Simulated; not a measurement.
# Angle-resolved view of the (100) face of CsCl-type TiFe (8-atom slab), part 2 of 2

Wanted: the bands by layer, the work function or ionisation potential, and valence spectra of the (100) face of CsCl-type TiFe (8-atom slab).

DFT, PBEsol, plane-wave PAW, default files, scalar-relativistic.

So far, work function, upper face (eV): step 3 (relaxing the atoms) 4.28.

**4. Layer-resolved bands, DOS and potential (continued)**

Maxima picked by a test of local sharpness, so broad peaks and shoulders can be missing; peaks within 0.45 eV of a curve's cut are left out. Valence peaks, by row:

| photon energy (eV) | binding energy (eV) | height (% of the maximum within 13 eV) | main shell | its share (%) |
| --- | --- | --- | --- | --- |
| 21.2 | 1.5 | 100 | Fe 3d | 55.62 |
| 60 | 1.4 | 100 | Fe 3d | 82.31 |
| 400 | 1.4 | 100 | Fe 3d | 91.46 |
| 1487 | 1.4 | 100 | Fe 3d | 89.5 |
| 8048 | 3.15 | 100 | Fe 4s | 44.9 |
| 8048 | 1.25 | 95.6 | Fe 3d | 52.48 |

The planar mean, electrostatic potential oscillates, so the rows of the table below give means over windows of 1.46 Å about each position, cut where the curve ends. Its maxima inside the range that stand out by 2 % of the span (Å: eV): 7.3: -6.77, 8.8: -6.87, 10.1: -8.03, 11.6: -6.74, 13.0: -8.46, 14.5: -5.92. Its minima: 6.4: -10.5, 8.0: -11.3, 9.5: -10.4, 10.8: -11.4, 12.4: -10.3, 13.8: -11.4, 16.2: -11.8.

From the Fermi level. Table of planar mean, electrostatic potential by z; means over each step:

| z (Å) | planar mean, electrostatic potential (eV) |
| --- | --- |
| 0.73 | 3.92 |
| 2.19 | 3.86 |
| 3.65 | 3.71 |
| 5.11 | 0.876 |
| 6.57 | -8.65 |
| 8.03 | -9.13 |
| 9.49 | -9.01 |
| 10.95 | -9.33 |
| 12.41 | -9.06 |
| 13.87 | -9.14 |
| 15.33 | -9.81 |
| 16.79 | -6.89 |
| 18.25 | 3.59 |
| 19.71 | 4.24 |
| 21.17 | 4.26 |
| 22.63 | 4.17 |

Shapes are the site's partial DOS without matrix elements, which overweights lines from ligand s bands. Intensity against emission energy less the core level's binding energy, zero at the Fermi level; read off at these points; values in % of the unpolarised maximum:

| emission energy less the core level's binding energy (eV) | Fe L-alpha | Ti L-alpha |
| --- | --- | --- |
| -8.97 | 0.427 | 0.399 |
| -8.68 | 0.469 | 0.442 |
| -8.38 | 0.517 | 0.492 |
| -8.18 | 0.553 | 0.531 |
| -7.88 | 0.616 | 0.599 |
| -7.58 | 0.692 | 0.685 |
| -7.28 | 0.783 | 0.795 |
| -6.97 | 0.897 | 0.942 |
| -6.78 | 0.989 | 1.07 |
| -6.47 | 1.16 | 1.33 |
| -6.17 | 1.39 | 1.69 |
| -5.88 | 1.70 | 2.22 |
| -5.58 | 2.14 | 3.02 |
| -5.28 | 2.79 | 4.28 |
| -5.08 | 3.41 | 5.56 |
| -4.78 | 4.83 | 8.68 |
| -4.47 | 7.21 | 14.2 |
| -4.17 | 11.1 | 22.7 |
| -3.88 | 17.2 | 34.0 |
| -3.67 | 22.9 | 43.0 |
| -3.38 | 33.5 | 57.6 |
| -3.08 | 45.2 | 70.2 |
| -2.77 | 56.9 | 78.3 |
| -2.48 | 69.4 | 84.6 |
| -2.27 | 78.5 | 89.6 |
| -1.98 | 91.0 | 97.0 |
| -1.68 | 98.7 | 100.0 |
| -1.48 | 99.9 | 97.8 |
| -1.38 | 99.0 | 95.4 |
| -1.07 | 89.9 | 83.0 |
| -0.78 | 72.3 | 66.9 |
| -0.57 | 59.0 | 57.0 |
| -0.28 | 40.7 | 43.6 |
| 0.03 | 25.5 | 28.8 |
| 0.33 | 14.2 | 14.9 |
| 0.62 | 7.56 | 6.68 |
| 0.82 | 5.27 | 4.18 |
| 1.12 | 3.49 | 2.56 |
| 1.43 | 2.59 | 1.87 |

Window up to 0.6 eV. Shell moments, by row:

```csv
element,shell,occupied states an atom,centre of occupied part (eV),rms width of occupied part (eV),centre up to the window's top (eV),rms width up to the window's top (eV)
Fe,4s,0.7948,-3.518,1.557,-3.245,1.8
Fe,4p*,0.1742,-1.597,1.094,-1.263,1.24
Fe,3d,7.073,-1.77,0.8974,-1.566,1.058
Ti,4s,0.8964,-3.565,1.734,-3.363,1.897
Ti,4p*,0.2067,-1.816,1.284,-1.491,1.416
Ti,3d,2.857,-2.028,1.065,-1.585,1.341
```

Recipe: projected DOS times atomic cross section and asymmetry factor (unpolarised light, 45° from the beam), occupied states only, Fermi edge at 300 K, a Lorentzian width of 0.05 eV growing by 0.05 eV per eV of binding energy, and a resolution of 0.6 eV. Each atom is damped by exp[−depth/(λ cos θ)], θ = 0° from the normal, λ from the universal curve. Curves are cut 10 eV under the photon energy, above any shell that the free atom's threshold puts out of reach, or at the lower edge of the window: 9 eV at 21.2 eV, 9 eV at 60 eV, 9 eV at 400 eV, 9 eV at 1486.7 eV and 9 eV at 8047.8 eV. A star in tables and legends marks shells that hold the states left over by the projection (2.6 % of the filled ones), a stand-in for orbitals that the files don't project on. Matrix elements of the solid and inelastic losses aren't modelled, nor non-dipole terms, which matter above 3 keV.

Share of each shell in the spectrum's area (%), by photon energy:

| shell | 21.2 eV | 60 eV | 400 eV | 1486.7 eV | 8047.8 eV |
| --- | --- | --- | --- | --- | --- |
| Fe 4s | 0.2 | 0.2 | 1.0 | 6.3 | 42.3 |
| Fe 3d | 50.3 | 78.5 | 88.5 | 80.9 | 26.4 |
| Ti 4s | 0.4 | 0.2 | 0.8 | 4.7 | 28.1 |
| Ti 3d | 48.9 | 21.0 | 9.6 | 7.4 | 1.9 |

Regions along c: top from 14.5 to 20.5 Å, middle from 9.5 to 13.5 Å, bottom from 2.5 to 8.7 Å.

The largest force component on a free atom is 0.023 eV/Å, so the atoms are at rest for these settings too. At the Fermi level the DOS is 7.72 states/eV a cell, and on the broadened curves Fe 3d holds 58 % of the total there.

**5. Core holes**

System of this step: TiFe. The cell holds 32 atoms: 16 Fe and 16 Ti. Its edges and angles: a = 5.952 Å, b = 5.952 Å, c = 23.416 Å, α = 90.0°, β = 90.0°, γ = 90.0°. It derives from TiFe. How the cell was made: stoichiometric; faces unlike. Regions: L1, 4 atoms (4 Fe); L2, 4 atoms (4 Ti); L3, 4 atoms (4 Fe); mid, 8 atoms (4 Ti and 4 Fe); rest, 12 atoms (8 Ti and 4 Fe). Vacuum lies along c.

Core levels are what XPS measures. Each chosen atom gets a core hole in a self-consistent pass of its own, in a cell repeated 2×2×1 to part the hole from its images.

Input file input.yaml:

```yaml
crystal:
  lattice:
    - [5.952, 0.0, 0.0]
    - [0.0, 5.952, 0.0]
    - [0.0, 0.0, 23.416]
  atoms:
    - { symbol: Fe, position: [0.5, 0.5, 0.7035955358], spin: 3.0 }
    - { symbol: Fe, position: [0.5, 1.0, 0.7035955358], spin: 3.0 }
    - { symbol: Fe, position: [1.0, 0.5, 0.7035955358], spin: 3.0 }
    - { symbol: Fe, position: [1.0, 1.0, 0.7035955358], spin: 3.0 }
    - { symbol: Ti, position: [0.25, 0.25, 0.6523234518], spin: 1.0 }
    - { symbol: Ti, position: [0.25, 0.75, 0.6523234518], spin: 1.0 }
    - { symbol: Ti, position: [0.75, 0.25, 0.6523234518], spin: 1.0 }
    - { symbol: Ti, position: [0.75, 0.75, 0.6523234518], spin: 1.0 }
[... 20 atom lines left out ...]
    - { symbol: Ti, position: [0.25, 0.25, 0.277587974], spin: 1.0 }
    - { symbol: Ti, position: [0.25, 0.75, 0.277587974], spin: 1.0 }
    - { symbol: Ti, position: [0.75, 0.25, 0.277587974], spin: 1.0 }
    - { symbol: Ti, position: [0.75, 0.75, 0.277587974], spin: 1.0 }
magnetization:
  spin_polarized: true
kpoints:
  mp_grid: { grid: [6, 6, 1] }
scf:
  occupations: { method: fermi_dirac, width: 0.05 }
  n_extra_bands: 8
hamiltonian:
  xc: pbesol
  pseudopotentials: { kind: paw }
output:
  forces: true
  write_potential: true
  volumetric_format: []
  core_levels: { shells: { Ti: "2p", Fe: "2p" }, counted_from: fermi_level }
efield:
  axis: 3
  dipole_correction: true
```

On the command line:

```sh
dft run input.yaml --threads 4 --pin off --max-ram 14336MiB --backend cpu --events-out ev --progress --plain --runs-dir out
```

The job ended after 0.11 s (4 threads of Arm Neoverse V1, shared host; peak memory 0.09 GiB).

The run ended with an error.

The program's message: “Error: inconsistent input (scf.n_extra_bands): n_bands = 232 cannot host the net starting moment |Σ_I m_I| = 64.0000 μB: with N_el = 448 the majority spin channel must hold (N_el + |M|)/2 = 256.0000 e …”

**6. A slab without images along the normal**

System of this step: TiFe. The cell holds 8 atoms: 4 Fe and 4 Ti. Its edges and angles: a = 2.976 Å, b = 2.976 Å, c = 23.416 Å, α = 90.0°, β = 90.0°, γ = 90.0°. It derives from TiFe. How the cell was made: stoichiometric; faces unlike. Regions: L1, 1 atom (1 Fe); L2, 1 atom (1 Ti); L3, 1 atom (1 Fe); mid, 2 atoms (1 Ti and 1 Fe); rest, 3 atoms (2 Ti and 1 Fe). Vacuum lies along c.

Cutting the Coulomb interaction along the normal removes the images by another route.

Input file input.yaml:

```yaml
crystal:
  lattice:
    - [2.976, 0.0, 0.0]
    - [0.0, 2.976, 0.0]
    - [0.0, 0.0, 23.416]
  atoms:
    - { symbol: Fe, position: [1.0, 1.0, 0.7035955358], spin: 3.0 }
    - { symbol: Ti, position: [0.5, 0.5, 0.6523234518], spin: 1.0 }
    - { symbol: Fe, position: [1.0, 1.0, 0.5866868785], spin: 3.0 }
    - { symbol: Ti, position: [0.5, 0.5, 0.5282401419], spin: 1.0 }
    - { symbol: Fe, position: [1.0, 1.0, 0.4646358181], spin: 3.0 }
    - { symbol: Ti, position: [0.5, 0.5, 0.40468056], spin: 1.0 }
    - { symbol: Fe, position: [1.0, 1.0, 0.341134267], spin: 3.0 }
    - { symbol: Ti, position: [0.5, 0.5, 0.277587974], spin: 1.0 }
  periodic: [true, true, false]
magnetization:
  spin_polarized: true
kpoints:
  mp_grid: { grid: [12, 12, 1] }
scf:
  occupations: { method: fermi_dirac, width: 0.05 }
  n_extra_bands: 8
hamiltonian:
  xc: pbesol
  pseudopotentials: { kind: paw }
output:
  forces: true
  write_potential: true
  volumetric_format: []
  dos:
    projected: true
    de: 0.05
    e_range: [-30, 12]
    method: { smearing: { sigma: 0.15, scheme: gaussian } }
```

Run time: 7.4 min. Hardware: 4 threads; peak memory 3.1 GiB.

Numbers from this step:

```yaml
fermi_energy: -4.067 eV
absolute_magnetization: 3.294 μB
site_moments: 1.542, -0.3227, 0.02122, -0.04524, 0.03225, -0.02076, 0.05683, -0.5261 μB
work_function_lower_face: 3.869 eV
```

This run's widths, added to any smearing of the DOS itself: Gaussian 0.45 eV, Lorentzian 0.2 eV plus 0.03 an eV of depth. The intensity by binding energy, zero at the Fermi level; values in % of the maximum within 13 eV:

```csv
binding energy (eV),21.2 eV,40.8 eV,1486.7 eV,2984.3 eV,5414.7 eV
-1.0,2.04,2.09,2.01,2.17,2.47
-0.5,4.76,5.07,4.61,4.86,5.36
0.0,25.3,28.2,23.9,24.7,26.6
0.5,48.6,52.1,49.5,52.2,57.4
1.0,84.1,87.3,88.1,89.8,92.3
1.5,99.9,99.7,99.0,97.8,94.6
2.0,92.6,89.4,88.0,86.4,82.6
2.5,71.1,65.7,65.4,73.0,86.6
3.0,60.3,52.0,54.3,70.0,99.4
3.5,37.5,30.8,35.0,55.1,93.5
4.0,18.9,14.3,21.2,42.8,84.4
4.5,7.85,5.91,12.5,29.6,62.3
5.0,3.86,2.97,8.90,23.1,50.1
5.5,2.24,1.75,6.22,16.6,36.4
6.0,1.49,1.17,4.87,13.4,29.4
6.5,1.01,0.809,3.33,9.09,20.0
7.0,0.697,0.579,1.98,5.19,11.2
7.5,0.491,0.428,0.911,2.05,4.22
8.0,0.382,0.341,0.536,1.03,1.95
8.5,0.315,0.284,0.401,0.708,1.29
```

Maxima picked by a test of local sharpness, so broad peaks and shoulders can be missing; peaks within 0.45 eV of a curve's cut are left out. Valence peaks, by row:

```csv
photon energy (eV),binding energy (eV),height (% of the maximum within 13 eV),main shell,its share (%)
21.2,1.55,100,Fe 3d,51.86
40.8,1.4,100,Fe 3d,73.62
1487,1.35,100,Fe 3d,88.07
2984,1.3,100,Fe 3d,77.53
5415,3.1,100,Fe 4s,40.65
5415,1.25,99.73,Fe 3d,56.5
```

The planar mean, electrostatic potential oscillates, so the rows of the table below give means over windows of 1.46 Å about each position, cut where the curve ends. Its maxima inside the range that stand out by 2 % of the span (Å: eV): 7.3: -6.71, 8.8: -6.83, 10.2: -8.04, 11.7: -6.70, 13.0: -8.46, 14.4: -6.01, 31.8: 4.27. Its minima: 6.6: -10.5, 8.0: -11.3, 9.5: -10.4, 10.8: -11.3, 12.4: -10.4, 13.7: -11.4, 16.3: -11.8.

From the Fermi level. Planar mean, electrostatic potential against z; means over each step:

```csv
z (Å),"planar mean, electrostatic potential (eV)"
0.73,3.87
2.19,3.86
3.65,3.71
5.11,0.880
6.57,-8.65
8.03,-9.13
9.49,-9.01
10.95,-9.33
12.41,-9.06
13.87,-9.14
15.33,-9.81
16.79,-6.90
18.25,3.60
19.71,4.24
21.17,4.26
22.63,4.27
24.09,4.27
25.55,4.27
27.01,4.27
28.47,4.27
29.93,4.27
31.39,4.27
32.85,4.19
34.31,3.89
35.77,3.87
37.23,3.87
38.69,3.87
40.15,3.87
41.61,3.87
43.07,3.87
```

Spectra as before, but with a recipe of its own (widths, and in some runs the light), which changes peak heights and what is resolved: Gaussian 0.45 eV, Lorentzian 0.2 eV plus 0.03 times the binding energy, unpolarised light, analyser at 90°, emission 0° from the normal, Fermi edge at 300 K; some photon energies differ too.

The two runs compared:

| quantity | this run | base run | difference |
| --- | --- | --- | --- |
| work function, upper face (eV) | 4.2652 | 4.2651 | 1.0e-4 |
| work function, lower face (eV) | 3.869 | 3.8674 | 0.00160 |
| DOS at the Fermi level (states/eV/cell) | 7.7242 | 7.7241 | 1.0e-4 |

The work function move by 0.00 eV at most against the base run, and the converged energy is the same to the last digits.

**7. Constant-energy maps**

Analysers record intensity over the zone at fixed energy, so the same weights are taken on a square grid of wave vectors.

Changes to input.yaml since step 6:

```diff
@@ -14,3 +14,2 @@
     - { symbol: Ti, position: [0.5, 0.5, 0.277587974], spin: 1.0 }
-  periodic: [true, true, false]
 magnetization:
@@ -29,6 +28,21 @@
   volumetric_format: []
-  dos:
-    projected: true
-    de: 0.05
-    e_range: [-30, 12]
-    method: { smearing: { sigma: 0.15, scheme: gaussian } }
+  eigenstates:
+    kpoints:
+      - [0.3799986, 0.3799986, 0.0]
+      - [0.4419987, 0.3799986, 0.0]
+      - [-0.4960012, 0.3799986, 0.0]
+      - [-0.434001, 0.3799986, 0.0]
+      - [-0.3720009, 0.3799986, 0.0]
+      - [-0.3100007, 0.3799986, 0.0]
+      # [... 58 more points ...]
+      - [0.0, -0.0620001, 0.0]
+      - [0.0, 0.0, 0.0]
+    e_range: [-3.0, 1.5]
+    unfold:
+      supercell_matrix: [[1, 0, 0], [0, 1, 0], [0, 0, 1]]
+      layers:
+        axis: 3
+        edges: [0.106765, 0.372907, 0.406501, 0.574682, 0.619505, 0.874418]
+efield:
+  axis: 3
+  dipole_correction: true
```

Run time: 5.3 min. Hardware: 4 threads; peak memory 2.1 GiB.

Numbers from this step:

| Quantity | Value |
| --- | --- |
| Fermi energy | 6.672 eV |
| absolute magnetization | 3.292 μB |
| site moments | 1.542, -0.3227, 0.02125, -0.04526, 0.03227, -0.02074, 0.05673, -0.5261 μB |
| work function, lower face | 3.867 eV |

A(k, E = +0.00 eV), top over kx and ky. Zero: Fermi level; centre [0, 0, 0]; axes [1, 0, 0], [0, 1, 0].

Values in eV⁻¹, 12 rows by 16 columns, each cell a mean:
```
0.9 0.7 0.6 1.4 1.0 2.9 2.2 1.2 1.2 2.2 2.9 1.0 1.4 0.6 0.7 0.9
0.6 2.0 1.4 0.8 1.2 2.5 2.3 1.1 1.1 2.3 2.5 1.2 0.8 1.4 2.0 0.6
1.4 0.8 0.7 2.1 1.3 3.5 2.3 1.5 1.5 2.3 3.5 1.3 2.1 0.7 0.8 1.4
1.0 1.1 1.0 1.6 3.9 5.7 4.8 4.0 4.0 4.8 5.7 3.9 1.6 1.0 1.1 1.0
3.4 2.8 2.7 3.8 5.4 7.6 8.5 5.3 5.3 8.5 7.6 5.4 3.8 2.7 2.8 3.4
1.3 1.2 1.5 1.5 3.8 4.9 6.9 6.1 6.1 6.9 4.9 3.8 1.5 1.5 1.2 1.3
1.3 1.2 1.5 1.5 3.8 4.9 6.9 6.1 6.1 6.9 4.9 3.8 1.5 1.5 1.2 1.3
3.4 2.8 2.7 3.8 5.4 7.6 8.5 5.3 5.3 8.5 7.6 5.4 3.8 2.7 2.8 3.4
1.0 1.1 1.0 1.6 3.9 5.7 4.8 4.0 4.0 4.8 5.7 3.9 1.6 1.0 1.1 1.0
1.4 0.8 0.7 2.1 1.3 3.5 2.3 1.5 1.5 2.3 3.5 1.3 2.1 0.7 0.8 1.4
0.6 2.0 1.4 0.8 1.2 2.5 2.3 1.1 1.1 2.3 2.5 1.2 0.8 1.4 2.0 0.6
0.9 0.7 0.6 1.4 1.0 2.9 2.2 1.2 1.2 2.2 2.9 1.0 1.4 0.6 0.7 0.9
```
Columns: kx (Å⁻¹) from -1.31 to 1.31; rows upwards: ky (Å⁻¹) from -1.31 to 1.31.

A(k, E = -0.50 eV), top over kx and ky. Zero: Fermi level; centre [0, 0, 0]; axes [1, 0, 0], [0, 1, 0].

Values in eV⁻¹, 12 rows by 16 columns, each cell a mean:
```
1.89 3.50 3.86 1.62 1.80 2.82 2.39 3.76 3.76 2.39 2.82 1.80 1.62 3.86 3.50 1.89
3.22 5.68 5.25 3.02 3.57 2.61 2.14 4.25 4.25 2.14 2.61 3.57 3.02 5.25 5.68 3.22
1.79 3.32 3.80 1.61 2.11 2.11 2.51 3.39 3.39 2.51 2.11 2.11 1.61 3.80 3.32 1.79
1.27 2.68 5.02 0.82 0.45 0.61 1.87 2.23 2.23 1.87 0.61 0.45 0.82 5.02 2.68 1.27
3.22 2.22 1.99 2.39 1.10 1.53 0.83 0.98 0.98 0.83 1.53 1.10 2.39 1.99 2.22 3.22
2.96 4.13 3.86 2.91 2.43 0.95 1.41 2.56 2.56 1.41 0.95 2.43 2.91 3.86 4.13 2.96
2.96 4.13 3.86 2.91 2.43 0.95 1.41 2.56 2.56 1.41 0.95 2.43 2.91 3.86 4.13 2.96
3.22 2.22 1.99 2.39 1.10 1.53 0.83 0.98 0.98 0.83 1.53 1.10 2.39 1.99 2.22 3.22
1.27 2.68 5.02 0.82 0.45 0.61 1.87 2.23 2.23 1.87 0.61 0.45 0.82 5.02 2.68 1.27
1.79 3.32 3.80 1.61 2.11 2.11 2.51 3.39 3.39 2.51 2.11 2.11 1.61 3.80 3.32 1.79
3.22 5.68 5.25 3.02 3.57 2.61 2.14 4.25 4.25 2.14 2.61 3.57 3.02 5.25 5.68 3.22
1.89 3.50 3.86 1.62 1.80 2.82 2.39 3.76 3.76 2.39 2.82 1.80 1.62 3.86 3.50 1.89
```
Columns: kx (Å⁻¹) from -1.31 to 1.31; rows upwards: ky (Å⁻¹) from -1.31 to 1.31.

Levels are drawn here with a half width of 0.05 eV, so heights of A(k,E) don't compare between steps with other widths.

In the map at +0.00 eV the intensity peaks 0.47 Å⁻¹ from the map's centre (the map runs past the first zone), and 34 % of the points pass 30 % of that peak; the grid step of 0.13 Å⁻¹ is coarse against sharp contours.

**8. Summary of results**

| Property | Result |
| --- | --- |
| work function | 4.27 eV (other face 3.87 eV) |
| Fe 3d centre of the filled part above −10 eV, from the plotted curve, layer 1 | -1.54 eV |
| Fe 3d centre of the filled part above −10 eV, from the plotted curve, layer 3 | -1.78 eV |
| Fe 3d centre of the filled part above −10 eV, from the plotted curve, middle | -1.85 eV |
| Ti 3d centre of the filled part above −10 eV, from the plotted curve, middle | -2.20 eV |

**Reading.** The Fermi level of the (100) face of CsCl-type TiFe (8-atom slab) lies 4.27 eV (other face 3.87 eV) below the vacuum. Only the strongest levels a point were stored, too few to count surface states. At 21.2 eV the valence spectrum has its highest listed peak within 8.55 eV at 1.5 eV (Fe 3d). At 1486.7 eV the valence spectrum has its highest listed peak within 8.55 eV at 1.4 eV (Fe 3d). The shell named is the one with most of the intensity, cross sections included, not always the one with most states there. In the main run, from 1486.7 eV towards hard X-rays the Fe 4s share grows by 36 points, as its cross section falls more slowly with photon energy than those of the shells it gains on. With Coulomb interaction cut along the normal, the work function stays within 0.02 eV. The state is magnetic, reached from one typed start. Small or evenly spaced maxima in the DOS and spectra can be ripples of the k-mesh or the slab's few quantum-well levels. The slab's own atoms span 10.0 Å, so bulk bands appear as a few quantum-well levels, and states of the two faces can mix. The program warns of density or levels in the vacuum in some of these runs, so vacuum levels and energy differences can be a little off.

[Logs are printed without paths, hosts, clocks, repeated set-up lines and the standing remarks that a program may print on its own settings, such as how far it seeks lower states.]

[Hosts, paths, dates, database ids (printed as entryN), source tags and the programs' standing remarks are cut or masked in the printed files.]

[Maps of the electrostatic potential energy from the program leave out the sawtooth potential of an applied field or a dipole correction, so their vacuum need not be flat; work functions include it.]
